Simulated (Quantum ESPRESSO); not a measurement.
# Te2Pt (Moncheite): phonons by level of theory, part 3 of 4

Wanted: the same phonon run on Te2Pt (Moncheite) at several levels.

Quantum ESPRESSO 7.5; DFT LDA, scalar-relativistic, plane waves, GBRV ultrasoft pseudopotentials.

So far. Step 6 (Zone-centre analysis): The rule moves no optical mode by more than 0.1 cm⁻¹. Step 9 (Linear response at Γ, PBE, GBRV ultrasoft): The acoustic modes at Γ come out as far as 2.7 cm⁻¹ from zero, where they should vanish, a small numerical error.

The database entry behind the starting cell differs from later determinations by our own check (about 0.4 % short, ideal inner coordinate), so it need not match the best structure at ambient conditions.

### 10. Zone-centre analysis, PBE, GBRV ultrasoft

Level of this step: DFT PBE, scalar-relativistic, plane waves, GBRV ultrasoft pseudopotentials (Quantum ESPRESSO).

dynmat.in reads:

```
&INPUT
  fildyn = 'g.dyn'
  asr    = 'crystal'
  fileig = 'dynmat.eig'
/
```

The run is started by

```sh
$ dynmat.x -in dynmat.in > dynmat.out
```

Log:

```text
[banners, grids, parts of the stress and lines that vanish by symmetry left out]
[banner, memory and clock lines left out]
Program DYNMAT v.7.5

     Reading Dynamical Matrix from file g.dyn
     ...Force constants read
     ...epsilon and Z* not read (not found on file)
     Acoustic Sum Rule: || Z*(ASR) - Z*(orig)|| =    0.000000E+00
     Acoustic Sum Rule: ||dyn(ASR) - dyn(orig)||=    1.838332E-04
     A direction for q was not specified:TO-LO splitting will be absent

     Polarizability (A^3 units)
     multiply by 1.000000 for Clausius-Mossotti correction
         0.000000    0.000000    0.000000
         0.000000    0.000000    0.000000
         0.000000    0.000000    0.000000

     IR activities are in (D/A)^2/amu units

# mode   [cm-1]    [THz]      IR
    1     -0.00   -0.0000    0.0000
    2     -0.00   -0.0000    0.0000
[...]
8    164.67    4.9366    0.0000
    9    164.67    4.9366    0.0000

[end of the log left out, with the tail of the file of modes that dynmat.x writes under the same name]
```

Elapsed: 0.47 s, on 1 thread of Arm Neoverse V2, shared host.

Unit eigenvectors of the mass-weighted matrix after the sum rule; no LO-TO term. The modes at Γ (shares of kinetic energy by element, %):

```tsv
mode	frequency (cm⁻¹)	symmetry	Te %	Pt %
1	0.0	acoustic	57	43
2	0.0	acoustic	57	43
3	0.0	acoustic	57	43
4	101.3	Eg	100	0
5	101.3	Eg	100	0
6	142.4	A1g	100	0
7	158.2	A2u	43	57
8	164.7	Eu	43	57
9	164.7	Eu	43	57
```

With PBE and GBRV ultrasoft the highest optical mode lies at 165 cm⁻¹, -6.9 % from the first level, in a cell 8.4 % larger.

### 11. A frozen mode, PBE, GBRV ultrasoft

The atoms are moved along one mode, by 0.015 Å at most in any Cartesian component, and the restoring forces give its frequency without the response code: a check of the response kernel of this functional.

frozen.in reads:

```
&CONTROL
  calculation = 'scf'
  prefix      = 'x'
  outdir      = './tmp'
  pseudo_dir  = './pseudo'
  tprnfor     = .true.
/
&SYSTEM
  ibrav       = 4
  celldm(1)   = 7.75281611
  celldm(3)   = 1.29500831
  nat         = 3
  ntyp        = 2
  ecutwfc     = 40.0
  ecutrho     = 240.0
  occupations = 'smearing'
  smearing    = 'mv'
  degauss     = 0.02
/
&ELECTRONS
  conv_thr         = 1.0d-11
  mixing_beta      = 0.7
  electron_maxstep = 100
/
ATOMIC_SPECIES
 Te    127.6000  Te.upf
 Pt    195.0840  Pt.upf
ATOMIC_POSITIONS crystal
 Te     0.330538455   0.666666667   0.257751994
 Te     0.663871788   0.333333333   0.742248006
 Pt     0.003656206   0.000000000   0.000000000
K_POINTS automatic
 12 12 8 0 0 0
```

The run is started by

```sh
$ OMP_NUM_THREADS=1 mpirun -n 4 pw.x -nk 4 -in frozen.in > frozen.out
```

Log:

```text
[banner, memory and clock lines left out]
Program PWSCF v.7.5

     G-vector sticks info

     bravais-lattice index     =            4
     lattice parameter (alat)  =       7.7528  a.u.
     unit-cell volume          =     522.6147 (a.u.)^3
     number of atoms/cell      =            3
     number of atomic types    =            2
     number of electrons       =        28.00
     number of Kohn-Sham states=           18
     kinetic-energy cutoff     =      40.0000  Ry
     charge density cutoff     =     240.0000  Ry
     scf convergence threshold =      1.0E-11
     mixing beta               =       0.7000
     number of iterations used =            8  plain     mixing
     Exchange-correlation=  SLA  PW   PBX  PBC
                           (   1   4   3   4   0   0   0)

     celldm(1)=   7.752816  celldm(2)=   0.000000  celldm(3)=   1.295008
     celldm(4)=   0.000000  celldm(5)=   0.000000  celldm(6)=   0.000000

     crystal axes: (cart. coord. in units of alat)
               a(1) = (   1.000000   0.000000   0.000000 )
               a(2) = (  -0.500000   0.866025   0.000000 )
               a(3) = (   0.000000   0.000000   1.295008 )

     reciprocal axes: (cart. coord. in units 2 pi/alat)
               b(1) = (  1.000000  0.577350 -0.000000 )
               b(2) = (  0.000000  1.154701  0.000000 )
               b(3) = (  0.000000 -0.000000  0.772196 )

     PseudoPot. # 1 for Te read from file:
     ./pseudo/Te.upf
     Pseudo is Ultrasoft + core correction, Zval =  6.0
     Using radial grid of  891 points,  5 beta functions with:
                l(1) =   0
                l(2) =   0
                l(3) =   1
                l(4) =   1
                l(5) =   2
     Q(r) pseudized with  6 coefficients,  rinner =    1.800   1.800   1.800
                                                       1.800   1.800

     PseudoPot. # 2 for Pt read from file:
     ./pseudo/Pt.upf
     Pseudo is Ultrasoft + core correction, Zval = 16.0
     Using radial grid of  985 points,  6 beta functions with:
                l(1) =   0
                l(2) =   0
                l(3) =   1
                l(4) =   1
                l(5) =   2
                l(6) =   2
     Q(r) pseudized with  8 coefficients,  rinner =    1.300   1.300   1.300
                                                       1.300   1.300

     atomic species   valence    mass     pseudopotential
     Te                6.00   127.60000     Te( 1.00)
     Pt               16.00   195.08400     Pt( 1.00)

      2 Sym. Ops. (no inversion) found

   Cartesian axes

     site n.     atom                  positions (alat units)
         1        Te     tau(   1) = (  -0.0027949   0.5773503   0.3337910  )
         2        Te     tau(   2) = (   0.4972051   0.2886751   0.9612173  )
         3        Pt     tau(   3) = (   0.0036562   0.0000000   0.0000000  )

     number of k points=   320  Marzari-Vanderbilt smearing, width (Ry)=  0.0200

     Number of k-points >= 100: set verbosity='high' to print them.

     Dense  grid:    32887 G-vectors     FFT dimensions: (  40,  40,  50)

     Smooth grid:    17861 G-vectors     FFT dimensions: (  32,  32,  45)

     Initial potential from superposition of free atoms

     starting charge      27.4996, renormalised to      28.0000

     negative rho (up, down):  1.842E-01 0.000E+00
     Starting wfcs are   20 randomized atomic wfcs

     per-process dynamical memory:    76.6 Mb

     Self-consistent Calculation

     iteration #  1     ecut=    40.00 Ry     beta= 0.70
     Davidson diagonalization with overlap
     ethr =  1.00E-02,  avg # of iterations =  3.7

     negative rho (up, down):  1.648E-01 0.000E+00

     total energy              =    -262.57520280 Ry
     estimated scf accuracy    <       1.87735040 Ry

     iteration #  2     ecut=    40.00 Ry     beta= 0.70
     Davidson diagonalization with overlap
     ethr =  6.70E-03,  avg # of iterations =  2.3

     negative rho (up, down):  1.716E-01 0.000E+00

     total energy              =    -263.12891963 Ry
     estimated scf accuracy    <       5.70437566 Ry

     iteration #  3     ecut=    40.00 Ry     beta= 0.70
     Davidson diagonalization with overlap
     ethr =  6.70E-03,  avg # of iterations =  2.0

     negative rho (up, down):  1.720E-01 0.000E+00

     total energy              =    -263.73827289 Ry
     estimated scf accuracy    <       0.19509790 Ry

     iteration #  4     ecut=    40.00 Ry     beta= 0.70
     Davidson diagonalization with overlap
     ethr =  6.97E-04,  avg # of iterations =  2.1

     negative rho (up, down):  1.717E-01 0.000E+00

     total energy              =    -263.76917737 Ry
     estimated scf accuracy    <       0.00224947 Ry

     iteration #  5     ecut=    40.00 Ry     beta= 0.70
     Davidson diagonalization with overlap
     ethr =  8.03E-06,  avg # of iterations =  6.5

     negative rho (up, down):  1.718E-01 0.000E+00

     total energy              =    -263.76914820 Ry
     estimated scf accuracy    <       0.00759320 Ry

     iteration #  6     ecut=    40.00 Ry     beta= 0.70
     Davidson diagonalization with overlap
     ethr =  8.03E-06,  avg # of iterations =  2.0

     negative rho (up, down):  1.720E-01 0.000E+00

     total energy              =    -263.77088771 Ry
     estimated scf accuracy    <       0.00079925 Ry

     iteration #  7     ecut=    40.00 Ry     beta= 0.70
     Davidson diagonalization with overlap
     ethr =  2.85E-06,  avg # of iterations =  1.0

     negative rho (up, down):  1.720E-01 0.000E+00

     total energy              =    -263.77088584 Ry
     estimated scf accuracy    <       0.00013959 Ry

     iteration #  8     ecut=    40.00 Ry     beta= 0.70
     Davidson diagonalization with overlap
     ethr =  4.99E-07,  avg # of iterations =  2.0

     negative rho (up, down):  1.720E-01 0.000E+00

     total energy              =    -263.77091139 Ry
     estimated scf accuracy    <       0.00000085 Ry

     iteration #  9     ecut=    40.00 Ry     beta= 0.70
     Davidson diagonalization with overlap
     ethr =  3.05E-09,  avg # of iterations =  4.0

     negative rho (up, down):  1.720E-01 0.000E+00

     total energy              =    -263.77091223 Ry
     estimated scf accuracy    <       0.00000007 Ry

     iteration # 10     ecut=    40.00 Ry     beta= 0.70
     Davidson diagonalization with overlap
     ethr =  2.43E-10,  avg # of iterations =  3.3

     negative rho (up, down):  1.720E-01 0.000E+00

     total energy              =    -263.77091225 Ry
     estimated scf accuracy    <       0.00000001 Ry

     iteration # 11     ecut=    40.00 Ry     beta= 0.70
     Davidson diagonalization with overlap
     ethr =  4.46E-11,  avg # of iterations =  2.1

     negative rho (up, down):  1.720E-01 0.000E+00

     total energy              =    -263.77091225 Ry
     estimated scf accuracy    <       0.00000001 Ry

     iteration # 12     ecut=    40.00 Ry     beta= 0.70
     Davidson diagonalization with overlap
     ethr =  4.46E-11,  avg # of iterations =  1.2

     negative rho (up, down):  1.720E-01 0.000E+00

     total energy              =    -263.77091225 Ry
     estimated scf accuracy    <          9.1E-11 Ry

     iteration # 13     ecut=    40.00 Ry     beta= 0.70
     Davidson diagonalization with overlap
     ethr =  3.26E-13,  avg # of iterations =  5.1

     negative rho (up, down):  1.720E-01 0.000E+00

     total energy              =    -263.77091225 Ry
     estimated scf accuracy    <          1.5E-10 Ry

     iteration # 14     ecut=    40.00 Ry     beta= 0.70
     Davidson diagonalization with overlap
     ethr =  3.26E-13,  avg # of iterations =  1.9

     negative rho (up, down):  1.720E-01 0.000E+00

     End of self-consistent calculation

     Number of k-points >= 100: set verbosity='high' to print the bands.

     the Fermi energy is    10.1779 ev

!    total energy              =    -263.77091225 Ry
     estimated scf accuracy    <          2.0E-12 Ry
     smearing contrib. (-TS)   =      -0.00084554 Ry
     internal energy E=F+TS    =    -263.77006672 Ry

     The total energy is F=E-TS. E is the sum of the following terms:
     one-electron contribution =     -99.22817925 Ry
     hartree contribution      =      63.86759282 Ry
     xc contribution           =     -85.79025511 Ry
     ewald contribution        =    -142.61922519 Ry

     convergence has been achieved in  14 iterations

     negative rho (up, down):  1.720E-01 0.000E+00

     Forces acting on atoms (cartesian axes, Ry/au):

     atom    1 type  1   force =     0.00567684   -0.00013471    0.00022931
     atom    2 type  1   force =     0.00567684    0.00013471   -0.00022931
     atom    3 type  2   force =    -0.01135367    0.00000000    0.00000000

     Total force =     0.013910     Total SCF correction =     0.000002

     XML data file, charge density, pseudopotentials, collected wavefunctions
```

The job ended after 50 s (4 MPI ranks; 3.3 min of CPU time).

Numbers from this step:

| Item | Value |
| --- | --- |
| frequency from the forces | 164.7 cm⁻¹ |
| frequency from linear response | 164.7 cm⁻¹ |

The forces give 164.7 cm⁻¹ against 164.7 cm⁻¹ from linear response after the sum rule.

### 12. A frozen mode, PBE, GBRV ultrasoft

The atoms are moved along one mode, by 0.015 Å at most in any Cartesian component, and the restoring forces give its frequency without the response code: a check of the response kernel of this functional.

frozen.in: that of step 11 with these lines changed.

```diff
@@ -28,5 +28,5 @@
 ATOMIC_POSITIONS crystal
- Te     0.330538455   0.666666667   0.257751994
- Te     0.663871788   0.333333333   0.742248006
- Pt     0.003656206   0.000000000   0.000000000
+ Te     0.334488639   0.670888490   0.257751994
+ Te     0.665511361   0.329111510   0.742248006
+ Pt     0.000000000   0.000000000   0.000000000
 K_POINTS automatic
```

Log:

```text
[banners, grids, parts of the stress and lines that vanish by symmetry left out]
[banner, memory and clock lines left out]
Program PWSCF v.7.5

[...]
kinetic-energy cutoff     =      40.0000  Ry
     charge density cutoff     =     240.0000  Ry
     scf convergence threshold =      1.0E-11
[...]
Exchange-correlation=  SLA  PW   PBX  PBC
                           (   1   4   3   4   0   0   0)
[...]
2 Sym. Ops., with inversion, found
[...]
number of k points=   580  Marzari-Vanderbilt smearing, width (Ry)=  0.0200
[...]
End of self-consistent calculation
[...]
the Fermi energy is    10.1779 ev
!    total energy              =    -263.77111199 Ry
[...]
convergence has been achieved in  14 iterations
[...]
atom    1 type  1   force =     0.00077238   -0.00274953    0.00018029
     atom    2 type  1   force =    -0.00077238    0.00274953   -0.00018029
     atom    3 type  2   force =     0.00000000    0.00000000    0.00000000
     Total force =     0.004047     Total SCF correction =     0.000001

     XML data file, charge density, pseudopotentials, collected wavefunctions
```

It took 91 s on 4 MPI ranks.

Read from the output:

```
frequency from the forces      : 100.5 cm⁻¹
frequency from linear response : 101.3 cm⁻¹
```

The forces give 100.5 cm⁻¹ against 101.3 cm⁻¹ from linear response after the sum rule.

### 13. Relaxation, PBEsol, GBRV ultrasoft

The potential files change with the level, under the same file names as before.

This step: DFT PBEsol, scalar-relativistic, plane waves, GBRV ultrasoft pseudopotentials (Quantum ESPRESSO 7.5).

relax.in reads:

```
&CONTROL
  calculation   = 'vc-relax'
  prefix        = 'x'
  outdir        = './tmp'
  pseudo_dir    = './pseudo'
  tprnfor       = .true.
  tstress       = .true.
  forc_conv_thr = 2.0d-05
  etot_conv_thr = 1.0d-07
  nstep         = 40
/
&SYSTEM
  ibrav       = 4
  celldm(1)   = 7.62089643
  celldm(3)   = 1.25816731
  nat         = 3
  ntyp        = 2
  ecutwfc     = 48
  ecutrho     = 288.0
  occupations = 'smearing'
  smearing    = 'mv'
  degauss     = 0.02
/
&ELECTRONS
  conv_thr         = 1.0d-11
  mixing_beta      = 0.7
  electron_maxstep = 100
/
&IONS
/
&CELL
  press_conv_thr = 0.2
/
ATOMIC_SPECIES
 Te    127.6000  Te.upf
 Pt    195.0840  Pt.upf
ATOMIC_POSITIONS crystal
 Te     0.333333333   0.666666667   0.266282634
 Te     0.666666667   0.333333333   0.733717366
 Pt     0.000000000   0.000000000   0.000000000
K_POINTS automatic
 12 12 8 0 0 0
```

The run is started by

```sh
$ OMP_NUM_THREADS=1 mpirun -n 4 pw.x -nk 4 -in relax.in > relax.out
```

Log:

```text
[banners, grids, parts of the stress and lines that vanish by symmetry left out]
[banner, memory and clock lines left out]
Program PWSCF v.7.5

[...]
kinetic-energy cutoff     =      48.0000  Ry
     charge density cutoff     =     288.0000  Ry
     scf convergence threshold =      1.0E-11
[...]
energy convergence thresh.=      1.0E-07
     force convergence thresh. =      2.0E-05
     press convergence thresh. =      2.0E-01
     Exchange-correlation= SLA  PW   PSX  PSC
                           (   1   4  10   8   0   0   0)
[...]
12 Sym. Ops., with inversion, found
[...]
number of k points=   131  Marzari-Vanderbilt smearing, width (Ry)=  0.0200
[...]
End of self-consistent calculation
[...]
the Fermi energy is    11.3516 ev
!    total energy              =    -263.50465692 Ry
[...]
Exchange-correlation= SLA  PW   PSX  PSC
                           (   1   4  10   8   0   0   0)
[...]
12 Sym. Ops., with inversion, found
[...]
number of k points=   131  Marzari-Vanderbilt smearing, width (Ry)=  0.0200
[...]
c_bands:  1 eigenvalues not converged
     c_bands:  1 eigenvalues not converged
[...]
End of self-consistent calculation
[...]
the Fermi energy is    11.0190 ev
!    total energy              =    -263.50521394 Ry
[...]
convergence has been achieved in  14 iterations
[...]
atom    1 type  1   force =    -0.00000000   -0.00000000   -0.00000271
     atom    2 type  1   force =     0.00000000    0.00000000    0.00000271
     atom    3 type  2   force =    -0.00000000    0.00000000   -0.00000000
     Total force =     0.000004     Total SCF correction =     0.000000
[...]
total   stress  (Ry/bohr**3)                   (kbar)     P=        0.11
[...]
XML data file, charge density, pseudopotentials, collected wavefunctions
```

Elapsed: 4.6 min, on 4 MPI ranks.

Relaxation path:

```tsv
step	energy less that of the first step (eV)	largest force (eV/Å)	pressure (GPa)	volume (Å³)
1	0.0000	0.1158	1.90	71.46
2	-0.0058	0.0039	0.64	72.16
3	-0.0066	0.0483	0.07	72.52
4	-0.0068	0.0456	0.00	72.59
5	-0.0069	0.0382	-0.02	72.64
6	-0.0070	0.0251	-0.03	72.70
7	-0.0071	0.0041	-0.01	72.77
8	-0.0071	0.0025	0.00	72.78
9	-0.0071	0.0052	0.01	72.79
10	-0.0071	0.0056	0.01	72.80
11	-0.0071	0.0027	0.01	72.81
12	-0.0071	0.0007	0.00	72.81
13	-0.0071	0.0000	0.00	72.81
14	-0.0076	0.0001	0.01	72.81
```

```tsv
conventional cell, symmetrised	before	after	change
a (Å)	4.033	4.056	+0.6 %
b (Å)	4.033	4.056	+0.6 %
c (Å)	5.074	5.111	+0.7 %
volume (Å³/atom)	23.82	24.27	+1.9 %
```

Final coordinates:

```
CELL_PARAMETERS angstrom
4.05579 0.00000 0.00000
-2.02789 3.51242 0.00000
0.00000 0.00000 5.11102
ATOMIC_POSITIONS crystal
Te 0.33333 0.66667 0.26520
Te 0.66667 0.33333 0.73480
Pt 0.00000 0.00000 0.00000
```

This step gave:

```yaml
volume_per_atom: 24.27 Å³
pressure: 0.01100 GPa
```

The volume changes by +1.9 % from the cell with which this run began.

### 14. Self-consistent run for the response, PBEsol, GBRV ultrasoft

scf.in reads:

```
&CONTROL
  calculation = 'scf'
  prefix      = 'x'
  outdir      = './tmp'
  pseudo_dir  = './pseudo'
  tprnfor     = .true.
  tstress     = .true.
/
&SYSTEM
  ibrav       = 4
  celldm(1)   = 7.66433086
  celldm(3)   = 1.26017783
  nat         = 3
  ntyp        = 2
  ecutwfc     = 40.0
  ecutrho     = 240.0
  occupations = 'smearing'
  smearing    = 'mv'
  degauss     = 0.02
/
&ELECTRONS
  conv_thr         = 1.0d-12
  mixing_beta      = 0.7
  electron_maxstep = 100
/
ATOMIC_SPECIES
 Te    127.6000  Te.upf
 Pt    195.0840  Pt.upf
ATOMIC_POSITIONS crystal
 Te     0.333333333   0.666666667   0.265198048
 Te     0.666666667   0.333333333   0.734801952
 Pt     0.000000000   0.000000000   0.000000000
K_POINTS automatic
 12 12 8 0 0 0
```

The run is started by

```sh
$ OMP_NUM_THREADS=1 mpirun -n 4 pw.x -nk 4 -in scf.in > scf.out
```

Log:

```text
[banners, grids, parts of the stress and lines that vanish by symmetry left out]
[banner, memory and clock lines left out]
Program PWSCF v.7.5

[...]
kinetic-energy cutoff     =      40.0000  Ry
     charge density cutoff     =     240.0000  Ry
     scf convergence threshold =      1.0E-12
[...]
Exchange-correlation= SLA  PW   PSX  PSC
                           (   1   4  10   8   0   0   0)
[...]
12 Sym. Ops., with inversion, found
[...]
number of k points=   131  Marzari-Vanderbilt smearing, width (Ry)=  0.0200
[...]
End of self-consistent calculation
[...]
the Fermi energy is    11.0190 ev
!    total energy              =    -263.50379956 Ry
[...]
convergence has been achieved in  15 iterations
[...]
atom    1 type  1   force =    -0.00000000   -0.00000000    0.00008710
     atom    2 type  1   force =     0.00000000    0.00000000   -0.00008710
     atom    3 type  2   force =     0.00000000    0.00000000    0.00000000
     Total force =     0.000123     Total SCF correction =     0.000000
[...]
total   stress  (Ry/bohr**3)                   (kbar)     P=       -1.48
[...]
XML data file, charge density, pseudopotentials, collected wavefunctions
```

It took 23 s on 4 MPI ranks; 90 s of CPU time.

Read from the output:

```yaml
pressure: -0.1473 GPa
```

[end of part 3 of 4]

[Host names and launcher messages were left out of these logs when they were recorded.]

[Logs are printed without paths, hosts, clocks, repeated set-up lines and the standing remarks that a program may print on its own settings, such as how far it seeks lower states.]

[Hosts, paths, dates, database ids (printed as entryN), source tags and the programs' standing remarks are cut or masked in the printed files.]
